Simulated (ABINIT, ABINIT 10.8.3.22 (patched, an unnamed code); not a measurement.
# Converging GW for KZnF3 (Pm-3m) in ABINIT

Aim: raise bands and screening cutoff together for KZnF3 (Pm-3m) and follow gap and time.

Method: LDA and many-body steps on it, plane waves, in ABINIT 10.8.3.22 (patched build).

## 1. The starting structure

The structure is cubic, space group Pm-3m (No. 221). The conventional cell has a = 4.050 Å, b = 4.050 Å, c = 4.050 Å, α = 90.00°, β = 90.00°, γ = 90.00°. Nearest to K lie 12 F at 2.86 Å. Nearest to Zn lie 6 F at 2.03 Å. Nearest to F lie 2 Zn at 2.03 Å and 4 K at 2.86 Å. Farther neighbours and most contacts between anions are not listed.

The cell and positions come from the Crystallography Open Database and are kept as given unless a step says otherwise.

## 2. Empty states on the mesh, 2×2×2 mesh, 144 bands

This step: ABINIT 10.8.3.22 (patched build); DFT, LDA, plane waves, norm-conserving pseudopotentials.

The sums over transitions need many empty states on a uniform mesh; this step solves for them.

run.abi

```
acell 3*1.0 Angstrom
rprim 
  4.050000000000 0.000000000000 0.000000000000
  0.000000000000 4.050000000000 0.000000000000
  0.000000000000 0.000000000000 4.050000000000
ntypat 3
znucl 19 30 9
natom 5
typat 1 2 3 3 3
xred 
  0.000000000000 0.000000000000 0.000000000000
  0.500000000000 0.500000000000 0.500000000000
  0.500000000000 0.500000000000 0.000000000000
  0.000000000000 0.500000000000 0.500000000000
  0.500000000000 0.000000000000 0.500000000000
pp_dirpath "pseudos"
pseudos "K.upf, Zn.upf, F.upf"
ecut 36
ngkpt 2 2 2
nshiftk 1
shiftk 0 0 0
kptopt 1
chksymbreak 0
iscf -2
irdden 1
istwfk *1
nband 144
nbdbuf 12
tolwfr 1e-09
nstep 60
prtvol 0
indata_prefix "in"
outdata_prefix "out"
tmpdata_prefix "tmp"
```

Launch:

```bash
abinit run.abi > log
```

Numbers of over 12 decimals in the logs are rounded to 6 here.

Log:

```text
.Version 10.8.3.22 of ABINIT. v10.8.2 released Aug 2026.

 Symmetries : space group Pm -3 m (#221); Bravais cP (primitive cubic)
[... echo of the input left out ...]
== DATASET  1 ==================================================================
-   mpi_nproc: 1, omp_nthreads: -1 (-1 if OMP is not activated)

--- !DatasetInfo
iteration_state: {dtset: 1, }
dimensions: {natom: 5, nkpt: 4, mband: 144, nsppol: 1, nspinor: 1, nspden: 1, mpw: 4680, }
cutoff_energies: {ecut:  36.0, pawecutdg:  -1.0, }
[...]
2.90376    2.90376    2.90376    2.92064    2.92845    2.92845    2.94036    2.94036
   2.94036    2.97393    2.97393    2.97393    3.02374    3.02374    3.02378    3.07942
 prteigrs : prtvol=0 or 1, do not print more k-points.

== END DATASET(S) ==============================================================
================================================================================

 -outvars: echo values of variables after computation  --------
            nband         144
             nkpt           4
          spgroup         221
 [... the other variables as echoed above ...]

 Calculation completed.
```

Run time: 89 s. Hardware: 1 MPI rank of Arm Neoverse V1, shared host; peak memory 0.12 GiB.

Numbers from this step:

| Item | Value |
| --- | --- |
| gap | 3.736 eV |
| k of the valence top | 0.5, 0.5, 0.5 |
| k of the conduction bottom | 0, 0, 0 |
| least direct gap | 5.433 eV |
| k points computed | 4 |
| lowest point of the top converged band, above the valence top | 73.1358 eV |

On this mesh the gap is 3.736 eV.

The density comes from a self-consistent run that is not shown.

## 3. Screening, 2×2×2 mesh, 38 bands, screening to 62.6 eV

The RPA dielectric matrix is built and inverted for each q.

This step: RPA screening on LDA, plane waves, norm-conserving pseudopotentials.

run.abi, as its differences from that of step 2:

```diff
@@ -23,10 +23,11 @@
 chksymbreak 0
-iscf -2
-irdden 1
 istwfk *1
-nband 144
-nbdbuf 12
-tolwfr 1e-09
-nstep 60
-prtvol 0
+occopt 1
+irdwfk 1
+optdriver 3
+nband 38
+ecuteps 2.3
+inclvkb 2
+awtr 1
+symchi 1
 indata_prefix "in"
```

Launch:

```bash
abinit run.abi > log
```

Log:

```text
.Version 10.8.3.22 of ABINIT. v10.8.2 released Aug 2026.

 Symmetries : space group Pm -3 m (#221); Bravais cP (primitive cubic)
[... echo of the input left out ...]
== DATASET  1 ==================================================================
-   mpi_nproc: 1, omp_nthreads: -1 (-1 if OMP is not activated)

--- !DatasetInfo
iteration_state: {dtset: 1, }
dimensions: {natom: 5, nkpt: 4, mband: 38, nsppol: 1, nspinor: 1, nspden: 1, mpw: 4680, }
cutoff_energies: {ecut:  36.0, pawecutdg:  -1.0, }
electrons: {nelect:   5.00000000E+01, charge:   0.00000000E+00, occopt:   1.00000000E+00, tsmear:   1.00000000E-02, }

 SCREENING: Calculation of the susceptibility and dielectric matrices

 Based on a program developped by R.W. Godby, V. Olevano, G. Onida, and L. Reining.
 Incorporated in ABINIT by V. Olevano, G.-M. Rignanese, and M. Torrent.
.Using double precision arithmetic ; gwpc =  8

[... cell and pseudopotentials left out ...]
--------------------------------------------------------------------------------

 ==== K-mesh for the wavefunctions ====
 Number of points in the irreducible wedge :     4
[... list of points left out ...]
 Together with 48 symmetry operations and time-reversal symmetry
 yields     8 points in the full Brillouin Zone.

 ==== Q-mesh for the screening function ====
 Number of points in the irreducible wedge :     4
[... list of points left out ...]
 Together with 48 symmetry operations and time-reversal symmetry
 yields     8 points in the full Brillouin Zone.

 setmesh: FFT mesh size selected  =    25x   25x   25
          total number of points  =        15625

 vcoul_init : cutoff-mode = AUXILIARY_FUNCTION
 q-points for optical limit:   1
     1)      0.000010    0.000020    0.000030

- screening: taking advantage of time-reversal symmetry
- Maximum band index for partially occupied states nbvw = 25
- Remaining bands to be divided among processors   nbcw = 13
- Number of bands treated by each node ~13

 Number of electrons calculated from density =   50.0000; Expected =   50.0000
 average of density, n =  0.111534
 r_s =    1.2887
 omega_plasma =   32.2151 [eV]

 calculating chi0 at frequencies [eV] :
  1    0.000000E+00    0.000000E+00
  2    0.000000E+00    3.221512E+01

--------------------------------------------------------------------------------
  q-point number  1        q = ( 0.000000, 0.000000, 0.000000) [r.l.u.]
--------------------------------------------------------------------------------
[... chi0 elements left out ...]
 For q-point:  0.000010 0.000020 0.000030
  dielectric constant =   2.2315
  dielectric constant without local fields =   2.3154

  Average fulfillment of the sum rule on Im[epsilon] for q-point    1 :     11.09  [%]
[... wings left out ...]
  q-point number  2        q = ( 0.500000, 0.000000, 0.000000) [r.l.u.]
--------------------------------------------------------------------------------
[... chi0 elements left out ...]
  Average fulfillment of the sum rule on Im[epsilon] for q-point    2 :     16.77  [%]

 [... 2 further q-points ...]
```

Elapsed: 8 s, on 1 MPI rank; peak memory 0.23 GiB.

Numbers from this step:

| Item | Value |
| --- | --- |
| ε∞ with local fields, on this mesh, along the program's q direction | 2.232 |
| the same without local fields | 2.315 |
| plasma frequency | 32.22 eV |
| plane waves in the screening matrix | 81 |

Local fields lower ε∞ by 4 %. On a Γ-centred mesh this coarse the value itself is usually too large, while a short band sum pulls it down.

## 4. 38 bands, 62.6 eV

The self-energy is evaluated for the states that the input lists, and the levels follow from it, in one-shot runs by the linearised quasiparticle equation.

This step: G0W0 on LDA, plane waves, norm-conserving pseudopotentials.

run.abi, as its differences from that of step 3:

```diff
@@ -26,8 +26,17 @@
 irdwfk 1
-optdriver 3
+optdriver 4
 nband 38
+gwcalctyp 0
+ecutsigx 36
+symsigma 1
+nkptgw 2
+kptgw 
+  0.5000000000 0.5000000000 0.5000000000
+  0.0000000000 0.0000000000 0.0000000000
+bdgw 
+  24 28
+  23 28
 ecuteps 2.3
-inclvkb 2
-awtr 1
-symchi 1
+irdscr 1
+ppmodel 1
 indata_prefix "in"
```

Launch:

```bash
abinit run.abi > log
```

Log:

```text
.Version 10.8.3.22 of ABINIT. v10.8.2 released Aug 2026.

 Symmetries : space group Pm -3 m (#221); Bravais cP (primitive cubic)
[... echo of the input left out ...]
== DATASET  1 ==================================================================
-   mpi_nproc: 1, omp_nthreads: -1 (-1 if OMP is not activated)

--- !DatasetInfo
iteration_state: {dtset: 1, }
dimensions: {natom: 5, nkpt: 4, mband: 38, nsppol: 1, nspinor: 1, nspden: 1, mpw: 4680, }
cutoff_energies: {ecut:  36.0, pawecutdg:  -1.0, }
electrons: {nelect:   5.00000000E+01, charge:   0.00000000E+00, occopt:   1.00000000E+00, tsmear:   1.00000000E-02, }

 SIGMA: Calculation of the GW corrections

 Based on a program developped by R.W. Godby, V. Olevano, G. Onida, and L. Reining.
 Incorporated in ABINIT by V. Olevano, G.-M. Rignanese, and M. Torrent.
.Using double precision arithmetic ; gwpc =  8

[... cell and pseudopotentials left out ...]
--------------------------------------------------------------------------------

 ==== K-mesh for the wavefunctions ====
 Number of points in the irreducible wedge :     4
[... list of points left out ...]
 Together with 48 symmetry operations and time-reversal symmetry
 yields     8 points in the full Brillouin Zone.

 ==== Q-mesh for screening function ====
 Number of points in the irreducible wedge :     4
[... list of points left out ...]
 Together with 48 symmetry operations and time-reversal symmetry
 yields     8 points in the full Brillouin Zone.

 vcoul_init : cutoff-mode = AUXILIARY_FUNCTION
 q-points for optical limit:   1
     1)      0.000010    0.000020    0.000030
 setmesh: FFT mesh size selected  =    45x   45x   45
          total number of points  =        91125

 Number of electrons calculated from density =   50.0000; Expected =   50.0000
 average of density, n =  0.111534
 r_s =    1.2887
 omega_plasma =   32.2151 [eV]

 === KS Band Gaps ===
  >>>> For spin  1
   Minimum direct gap =   5.4333 [eV], located at k-point      :   0.0000  0.0000  0.0000
   Fundamental gap    =   3.7358 [eV], Top of valence bands at :   0.5000  0.5000  0.5000
                                       Bottom of conduction at :   0.0000  0.0000  0.0000
 SIGMA fundamental parameters:
 PLASMON POLE MODEL  1
 number of plane-waves for SigmaX                 4625
 number of plane-waves for SigmaC and W             81
 number of plane-waves for wavefunctions          4625
 number of bands                                    38
 number of independent spin polarizations            1
 number of spinorial components                      1
 number of k-points in IBZ                           4
 number of q-points in IBZ                           4
 number of symmetry operations                      48
 number of k-points in BZ                            8
 number of q-points in BZ                            8
 number of frequencies for dSigma/dE                 9
 frequency step for dSigma/dE [eV]                0.25
 number of omega for Sigma on real axis              0
 max omega for Sigma on real axis  [eV]           0.00
 zcut for avoiding poles [eV]                     0.10

 EPSILON^-1 parameters (SCR file):
 dimension of the eps^-1 matrix on file             81
 dimension of the eps^-1 matrix used                81
 number of plane-waves for wavefunctions          4625
 number of bands                                    38
 number of q-points in IBZ                           4
 number of frequencies                               2
 number of real frequencies                          1
 number of imag frequencies                          1

 matrix elements of self-energy operator (all in [eV])

 Perturbative Calculation

--- !SelfEnergy_ee
iteration_state: {dtset: 1, }
kpoint     : [   0.500,    0.500,    0.500, ]
spin       : 1
KS_gap     :    8.371
QP_gap     :   14.443
Delta_QP_KS:    6.073
data: !SigmaeeData |
     Band     E0 <VxcDFT>   SigX SigC(E0)      Z dSigC/dE  Sig(E)    E-E0       E
       24   1.578 -28.882 -36.326   4.333   0.825  -0.212 -31.449  -2.568  -0.990
       25   1.578 -28.882 -36.326   4.333   0.825  -0.212 -31.449  -2.568  -0.990
       26   9.949 -11.845  -5.795  -2.109   0.889  -0.124  -8.340   3.505  13.454
       27   9.949 -11.845  -5.795  -2.109   0.889  -0.124  -8.340   3.505  13.454
       28   9.949 -11.845  -5.795  -2.109   0.889  -0.124  -8.340   3.505  13.454

--- !SelfEnergy_ee
iteration_state: {dtset: 1, }
kpoint     : [   0.000,    0.000,    0.000, ]
spin       : 1
KS_gap     :    5.433
QP_gap     :   10.305
Delta_QP_KS:    4.872
data: !SigmaeeData |
     Band     E0 <VxcDFT>   SigX SigC(E0)      Z dSigC/dE  Sig(E)    E-E0       E
       23  -0.120 -22.302 -29.749   5.028   0.794  -0.259 -24.223  -1.921  -2.041
       24  -0.120 -22.302 -29.749   5.028   0.794  -0.259 -24.223  -1.921  -2.041
       25  -0.120 -22.302 -29.749   5.028   0.794  -0.259 -24.223  -1.921  -2.041
       26   5.314 -13.917  -8.336  -2.235   0.882  -0.134 -10.966   2.951   8.264
       27  10.205 -10.303  -4.442  -1.976   0.896  -0.116  -6.822   3.480  13.686
       28  10.205 -10.303  -4.442  -1.976   0.896  -0.116  -6.822   3.480  13.686

== END DATASET(S) ==============================================================
================================================================================

 -outvars: echo values of variables after computation  --------
           etotal      0.0000000000E+00
            nband          38
             nkpt           4
          spgroup         221
 [... the other variables as echoed above ...]

 Calculation completed.
```

Wall time 5.2 s (1 MPI rank); peak memory 0.27 GiB.

This step gave:

- G0W0 gap on the points computed: 9.254 eV
- starting gap on the mesh: 3.736 eV
- k of the valence top: 0.5, 0.5, 0.5
- k of the conduction bottom: 0, 0, 0
- Z at the valence top: 0.825
- Z at the conduction bottom: 0.882
- least direct G0W0 gap on the computed points: 10.30 eV

The gap on the mesh goes from 3.74 eV to 9.25 eV, a correction of +5.52 eV.

## 5. Screening, 2×2×2 mesh, 69 bands, screening to 114.3 eV

This step: RPA screening on LDA, plane waves, norm-conserving pseudopotentials.

run.abi, as its differences from that of step 4:

```diff
@@ -26,17 +26,8 @@
 irdwfk 1
-optdriver 4
-nband 38
-gwcalctyp 0
-ecutsigx 36
-symsigma 1
-nkptgw 2
-kptgw 
-  0.5000000000 0.5000000000 0.5000000000
-  0.0000000000 0.0000000000 0.0000000000
-bdgw 
-  24 28
-  23 28
-ecuteps 2.3
-irdscr 1
-ppmodel 1
+optdriver 3
+nband 69
+ecuteps 4.2
+inclvkb 2
+awtr 1
+symchi 1
 indata_prefix "in"
```

Launch:

```bash
abinit run.abi > log
```

Log:

```text
.Version 10.8.3.22 of ABINIT. v10.8.2 released Aug 2026.

 Symmetries : space group Pm -3 m (#221); Bravais cP (primitive cubic)
[... echo of the input left out ...]
== DATASET  1 ==================================================================
-   mpi_nproc: 1, omp_nthreads: -1 (-1 if OMP is not activated)

--- !DatasetInfo
iteration_state: {dtset: 1, }
dimensions: {natom: 5, nkpt: 4, mband: 69, nsppol: 1, nspinor: 1, nspden: 1, mpw: 4680, }
cutoff_energies: {ecut:  36.0, pawecutdg:  -1.0, }
electrons: {nelect:   5.00000000E+01, charge:   0.00000000E+00, occopt:   1.00000000E+00, tsmear:   1.00000000E-02, }

 SCREENING: Calculation of the susceptibility and dielectric matrices

 Based on a program developped by R.W. Godby, V. Olevano, G. Onida, and L. Reining.
 Incorporated in ABINIT by V. Olevano, G.-M. Rignanese, and M. Torrent.
.Using double precision arithmetic ; gwpc =  8

[... cell and pseudopotentials left out ...]
--------------------------------------------------------------------------------

 ==== K-mesh for the wavefunctions ====
 Number of points in the irreducible wedge :     4
[... list of points left out ...]
 Together with 48 symmetry operations and time-reversal symmetry
 yields     8 points in the full Brillouin Zone.

 ==== Q-mesh for the screening function ====
 Number of points in the irreducible wedge :     4
[... list of points left out ...]
 Together with 48 symmetry operations and time-reversal symmetry
 yields     8 points in the full Brillouin Zone.

 setmesh: FFT mesh size selected  =    27x   27x   27
          total number of points  =        19683

 vcoul_init : cutoff-mode = AUXILIARY_FUNCTION
 q-points for optical limit:   1
     1)      0.000010    0.000020    0.000030

- screening: taking advantage of time-reversal symmetry
- Maximum band index for partially occupied states nbvw = 25
- Remaining bands to be divided among processors   nbcw = 44
- Number of bands treated by each node ~44

 Number of electrons calculated from density =   50.0000; Expected =   50.0000
 average of density, n =  0.111534
 r_s =    1.2887
 omega_plasma =   32.2151 [eV]

 calculating chi0 at frequencies [eV] :
  1    0.000000E+00    0.000000E+00
  2    0.000000E+00    3.221512E+01

--------------------------------------------------------------------------------
  q-point number  1        q = ( 0.000000, 0.000000, 0.000000) [r.l.u.]
--------------------------------------------------------------------------------
[... chi0 elements left out ...]
 For q-point:  0.000010 0.000020 0.000030
  dielectric constant =   2.3991
  dielectric constant without local fields =   2.5319

  Average fulfillment of the sum rule on Im[epsilon] for q-point    1 :     26.73  [%]
[... wings left out ...]
  q-point number  2        q = ( 0.500000, 0.000000, 0.000000) [r.l.u.]
--------------------------------------------------------------------------------
[... chi0 elements left out ...]
  Average fulfillment of the sum rule on Im[epsilon] for q-point    2 :     33.20  [%]

 [... 2 further q-points ...]
```

Elapsed: 22 s, on 1 MPI rank; peak memory 0.24 GiB.

Numbers from this step:

```yaml
eps_infinity_with_local_fields_on_this_mesh_along_the_program_s_q_direction: 2.399
the_same_without_local_fields: 2.532
plasma_frequency: 32.22 eV
plane_waves_in_the_screening_matrix: 179
```

(Continued in part 2 of 2.)

[Paths, hosts, dates, memory and timing lines, banners, echoed tables and standing remarks are left out of the program output.]

[Logs are printed without paths, hosts, clocks, repeated set-up lines and the standing remarks that a program may print on its own settings, such as how far it seeks lower states.]

[Runs of the session that timed out or met a known fault of the program may be left out.]

[Hosts, paths, dates, database ids (printed as entryN), source tags and the programs' standing remarks are cut or masked in the printed files.]

[G0W0 gaps are taken among the corrected bands and points alone; a level outside them can change the order at an edge.]

[Where the unnamed code stands beside ABINIT at settings called matched, ABINIT's density can come from a denser mesh and the files from another edition; pairs whose starting gaps differed by over 0.03 eV were left out, so agreement reads better than it is.]
